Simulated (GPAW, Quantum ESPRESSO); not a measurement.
# Core-hole calculation of the O K edge in IrO2 (P4_2/mnm), part 2 of 5

Do two independent programs agree on the O K edge of IrO2 (P4_2/mnm)? The same cell and functional are run with XSpectra and with GPAW.

Quantum ESPRESSO 7.5 and GPAW 26.7.0; core-hole supercells, plane-wave PAW PBE.

So far. Step 2 (The field without a hole (Quantum ESPRESSO)): The mesh shows no gap, so the system is treated as a metal and the core electron is put at the Fermi level (neutral cell). Step 3 (Spectrum without a core hole, O atom 3 (Quantum …): Main maxima below 24 eV (height): 0.3 eV (1.31), 3.8 eV (2.18), 11.0 eV (1.59), 13.2 eV (1.37), 14.3 eV (1.25) and 22.4 eV (0.70).

## Step 6: The atom with a core hole (Quantum ESPRESSO)

Level of this step: all-electron atom with a core hole and its PAW potential, PBE, scalar-relativistic (Quantum ESPRESSO).

The final state has one core electron fewer, so a PAW data set is made for an atom with that hole.

Contents of O.pbe-n-kjpaw-1sch.ld1.in:

```
&input
   title='O', zed=8., rel=1, iswitch=3, dft='PBE',
   config='1s1 2s2 2p5'
/
&inputp
   file_pseudopw='O.pbe-n-kjpaw-1sch.UPF', author='',
   lpaw=.true.,
   pseudotype=3,
   lloc=-1,
   rcloc=1.1,
   which_augfun='PSQ',
   rmatch_augfun_nc=.true.,
   nlcc=.true.,
   new_core_ps=.true.,
   rcore=0.7,
   tm=.true.,
   zval=7,
   lgipaw_reconstruction=.true., use_paw_as_gipaw=.true.
/
4
2S  1  0  2.00  0.00  1.00  1.30  0.0
2S  1  0  0.00  1.00  1.00  1.30  0.0
2P  2  1  5.00  0.00  0.90  1.35  0.0
2P  2  1  0.00  0.05  0.90  1.35  0.0
```

On the command line:

```
$ ld1.x < O.pbe-n-kjpaw-1sch.ld1.in > O.pbe-n-kjpaw-1sch.ld1.out
```

The program printed:

```text
     [... banner and references ...]
PAW data will be used for GIPAW calculation
     --------------------------- All-electron run ----------------------------

     O
     scalar relativistic calculation

     atomic number is  8.00
     dft =PBE   lsd =0 sic =0 latt =0  beta=0.20 tr2=1.0E-14
     Exchange-correlation= PBE
                           (   1   4   3   4   0   0   0)
     mesh =1095 r(mesh) =  99.04343 a.u. xmin = -7.00 dx = 0.01250
     1 Ry =  13.60569312 eV, c = 137.03599908

     n l     nl                  e(Ry)          e(Ha)          e(eV)
     1 0     1S 1( 1.00)       -42.2555       -21.1277      -574.9151
     2 0     2S 1( 2.00)        -1.9484        -0.9742       -26.5092
     2 1     2P 1( 5.00)        -0.8534        -0.4267       -11.6109

     final scf error:  9.0E-15 reached in  28 iterations

     Etot =    -110.691273 Ry,     -55.345636 Ha,   -1506.031488 eV

     Ekin =     110.377054 Ry,      55.188527 Ha,    1501.756329 eV
     Encl =    -271.747232 Ry,    -135.873616 Ha,   -3697.309445 eV
     Eh   =      64.143532 Ry,      32.071766 Ha,     872.717207 eV
     Exc  =     -13.464627 Ry,      -6.732313 Ha,    -183.195579 eV

     normalization and overlap integrals

     s(1S/1S) =  1.000000  <r> =   0.1922  <r2> =    0.0497  r(max) =   0.1266
     s(1S/2S) = -0.000243
     s(2S/2S) =  1.000000  <r> =   1.0648  <r2> =    1.3830  r(max) =   0.8151
     s(2P/2P) =  1.000000  <r> =   1.0977  <r2> =    1.6069  r(max) =   0.7104

     ------------------------ End of All-electron run ------------------------

     --------------------- Generating PAW atomic setup --------------------

      Generating local potential from pseudized AE potential:
      Matching radius rcloc =   1.1000

[...]
(   1   4   3   4   0   0   0)
     mesh =1095 r(mesh) =  99.04343 a.u. xmin = -7.00 dx = 0.01250
     1 Ry =  13.60569312 eV, c = 137.03599908

     n l     nl                  e(Ry)          e(Ha)          e(eV)
[...]
final scf error:  9.0E-15 reached in  28 iterations

     Etot =    -110.691273 Ry,     -55.345636 Ha,   -1506.031488 eV

     Ekin =     110.377054 Ry,      55.188527 Ha,    1501.756329 eV
     Encl =    -271.747232 Ry,    -135.873616 Ha,   -3697.309445 eV
     Eh   =      64.143532 Ry,      32.071766 Ha,     872.717207 eV
     Exc  =     -13.464627 Ry,      -6.732313 Ha,    -183.195579 eV

     normalization and overlap integrals

     s(1S/1S) =  1.000000  <r> =   0.1922  <r2> =    0.0497  r(max) =   0.1266
     s(1S/2S) = -0.000243
     s(2S/2S) =  1.000000  <r> =   1.0648  <r2> =    1.3830  r(max) =   0.8151
     s(2P/2P) =  1.000000  <r> =   1.0977  <r2> =    1.6069  r(max) =   0.7104

     ------------------------ End of All-electron run ------------------------

     ---------------------- Testing the pseudopotential ----------------------

     O
     scalar relativistic calculation

     atomic number is  8.00   valence charge is  7.00
     dft = SLA  PW   PBX  PBC   lsd =0 sic =0 latt =0  beta=0.20 tr2=1.0E-14
     mesh =1095 r(mesh) =  99.04343 xmin = -7.00 dx = 0.01250

     n l     nl             e AE (Ry)        e PS (Ry)    De AE-PS (Ry)
     1 0     2S   1( 2.00)       -1.94839       -1.94839        0.00000
     2 1     2P   1( 5.00)       -0.85338       -0.85339        0.00001

     eps = 6.0E-18  iter =  4

     Etot =    -110.691273 Ry,     -55.345636 Ha,   -1506.031488 eV
     Etotps =   -51.563652 Ry,     -25.781826 Ha,    -701.559225 eV

     Ekin =      48.398334 Ry,      24.199167 Ha,     658.492884 eV
     Encl =    -128.343327 Ry,     -64.171663 Ha,   -1746.199920 eV
     Ehrt =      41.845963 Ry,      20.922981 Ha,     569.343330 eV
     Ecxc =     -13.464622 Ry,      -6.732311 Ha,    -183.195520 eV
     (Ecc =      -0.076871 Ry,      -0.038436 Ha,      -1.045890 eV)

     ---------------------- End of pseudopotential test ----------------------
```

Run time: 0.67 s. Hardware: 1 MPI rank of Arm Neoverse V1, shared host; peak memory 0.12 GiB.

Removing the core electron and adding it to the valence shell costs the free atom 534.9 eV.

## Step 7: Supercell with XCH, O atom 3 (Quantum ESPRESSO)

The holes are 6.4 Å apart. The excited electron is kept in the cell, where it fills the lowest empty states and screens the hole.

Contents of scf.in:

```
&control
   calculation='scf', prefix='x', pseudo_dir='../pp', outdir='tmp', tprnfor=.true.
/
&system
   ibrav=0, nat=24, ntyp=3, nbnd=105
   ecutwfc=50, ecutrho=360
   occupations='smearing', smearing='mv', degauss=0.015
/
&electrons
   conv_thr=2.4e-07, electron_maxstep=120
   mixing_beta=0.5
/
ATOMIC_SPECIES
Ir 1.0 Ir.pbe-n-kjpaw.UPF
O0 1.0 O.pbe-n-kjpaw-1sch.UPF
O 1.0 O.pbe-n-kjpaw.UPF
CELL_PARAMETERS angstrom
  -4.50510000 4.50510000 0.00000000
  -4.50510000 -4.50510000 0.00000000
  4.50510000 0.00000000 6.31720000
ATOMIC_POSITIONS crystal
Ir   0.12500000 0.62500000 0.25000000
Ir   0.62500000 0.12500000 0.25000000
Ir   0.37500000 0.87500000 0.75000000
Ir   0.87500000 0.37500000 0.75000000
Ir   0.00000000 0.00000000 0.00000000
Ir   0.50000000 0.50000000 0.00000000
Ir   0.25000000 0.25000000 0.50000000
Ir   0.75000000 0.75000000 0.50000000
O0   0.81730000 0.62500000 0.25000000
O    0.31730000 0.12500000 0.25000000
O    0.06730000 0.87500000 0.75000000
O    0.56730000 0.37500000 0.75000000
O    0.00000000 0.30770000 0.00000000
O    0.50000000 0.80770000 0.00000000
O    0.25000000 0.55770000 0.50000000
O    0.75000000 0.05770000 0.50000000
O    0.43270000 0.62500000 0.25000000
O    0.93270000 0.12500000 0.25000000
O    0.68270000 0.87500000 0.75000000
O    0.18270000 0.37500000 0.75000000
O    0.00000000 0.69230000 0.00000000
O    0.50000000 0.19230000 0.00000000
O    0.25000000 0.94230000 0.50000000
O    0.75000000 0.44230000 0.50000000
K_POINTS automatic
5 5 5 0 0 0
```

On the command line:

```
$ OMP_NUM_THREADS=1 mpirun --oversubscribe --bind-to none -np 4 pw.x -nk 4 -in scf.in > scf.out
```

The program printed:

```text
     [... banner and references ...]
[banner, memory and clock lines left out]
using ibrav=0 with symmetry is DISCOURAGED, use correct ibrav instead

     G-vector sticks info

     bravais-lattice index     =            0
     lattice parameter (alat)  =      12.0398  a.u.
     unit-cell volume          =    1730.4541 (a.u.)^3
     number of atoms/cell      =           24
     number of atomic types    =            3
     number of electrons       =       169.00
     number of Kohn-Sham states=          105
     kinetic-energy cutoff     =      50.0000  Ry
     charge density cutoff     =     360.0000  Ry
     scf convergence threshold =      2.4E-07
     mixing beta               =       0.5000
     number of iterations used =            8  plain     mixing
     Exchange-correlation= SLA  PW   PBX  PBC
                           (   1   4   3   4   0   0   0)

     celldm(1)=  12.039773  celldm(2)=   0.000000  celldm(3)=   0.000000
     celldm(4)=   0.000000  celldm(5)=   0.000000  celldm(6)=   0.000000

     crystal axes: (cart. coord. in units of alat)
               a(1) = (  -0.707107   0.707107   0.000000 )
               a(2) = (  -0.707107  -0.707107   0.000000 )
               a(3) = (   0.707107   0.000000   0.991528 )

     reciprocal axes: (cart. coord. in units 2 pi/alat)
               b(1) = ( -0.707107  0.707107  0.504272 )
               b(2) = ( -0.707107 -0.707107  0.504272 )
               b(3) = (  0.000000  0.000000  1.008544 )

     PseudoPot. #1 for Ir:     Pseudo is Projector augmented-wave + core cor, Zval =  9.0

     ../pp/O.pbe-n-kjpaw-1sch.UPF
     Pseudo is Projector augmented-wave + core cor, Zval =  7.0
[...]
iteration # 19     ecut=    50.00 Ry     beta= 0.50
     Davidson diagonalization with overlap
     ethr =  2.18E-10,  avg # of iterations =  9.7

     End of self-consistent calculation

          k = 0.0000 0.0000 0.0000 ( 10359 PWs)   bands (ev):

   -12.5359  -9.4074  -8.4568  -8.4232  -8.4199  -8.3502  -8.2564  -8.1408
    -8.0548  -7.7859  -7.7691  -7.7054  -7.6705  -7.6694  -7.3912  -7.2838
     0.3809   1.3135   1.9745   2.2506   2.5693   2.6281   2.6460   2.6687
[...]
12.9110  13.6459  14.0840  14.0850  14.2461  14.5530  14.5809  14.7002
    14.7438  14.7997  14.8278  14.8648  14.8720  15.6551  15.7705  15.9173
    17.3127

     [... bands of 26 further k-points ...]

     the Fermi energy is    11.7519 ev

!    total energy              =   -6448.28588901 Ry
     total all-electron energy =   -287614.018525 Ry
     estimated scf accuracy    <       0.00000021 Ry
     smearing contrib. (-TS)   =      -0.00235030 Ry
     internal energy E=F+TS    =   -6448.28353871 Ry

     The total energy is F=E-TS. E is the sum of the following terms:
     one-electron contribution =     -24.84969055 Ry
     hartree contribution      =     171.78356074 Ry
     xc contribution           =    -309.39850829 Ry
     ewald contribution        =    -784.28881768 Ry
     one-center paw contrib.   =   -5501.53008294 Ry

     convergence has been achieved in  19 iterations

     Forces acting on atoms (cartesian axes, Ry/au):

     atom    1 type  1   force =    -0.08980708    0.08980708    0.00000000
     atom    2 type  1   force =     0.00161722   -0.00161722    0.00000000
     atom    3 type  1   force =     0.00362040   -0.00362040   -0.00618397
[...]
atom   23 type  3   force =     0.00583546   -0.00208537    0.00049540
     atom   24 type  3   force =     0.00137930    0.00627045   -0.00289640

     Total force =     0.213998     Total SCF correction =     0.001349

     XML data file, charge density, pseudopotentials, collected wavefunctions
```

The job ended after 10 min (4 MPI ranks; peak memory 0.49 GiB).

Energy with the hole: -3913188.074 eV, cores included.

[end of part 2 of 5]

[Banner, clock and machine lines of the logs are left out without a mark of their own.]

[Logs are printed without paths, hosts, clocks, repeated set-up lines and the standing remarks that a program may print on its own settings, such as how far it seeks lower states.]

[Hosts, paths, dates, database ids (printed as entryN), source tags and the programs' standing remarks are cut or masked in the printed files.]

[Lists of maxima count a maximum above −3 eV only where it reaches 4 % of the highest in the window and stands out from its surroundings by 2 % of it (1.5 % where it reaches 55 %); shoulders and weaker maxima are passed over, and of the rest the first, up to two pre-edge ones and the few strongest are named.]
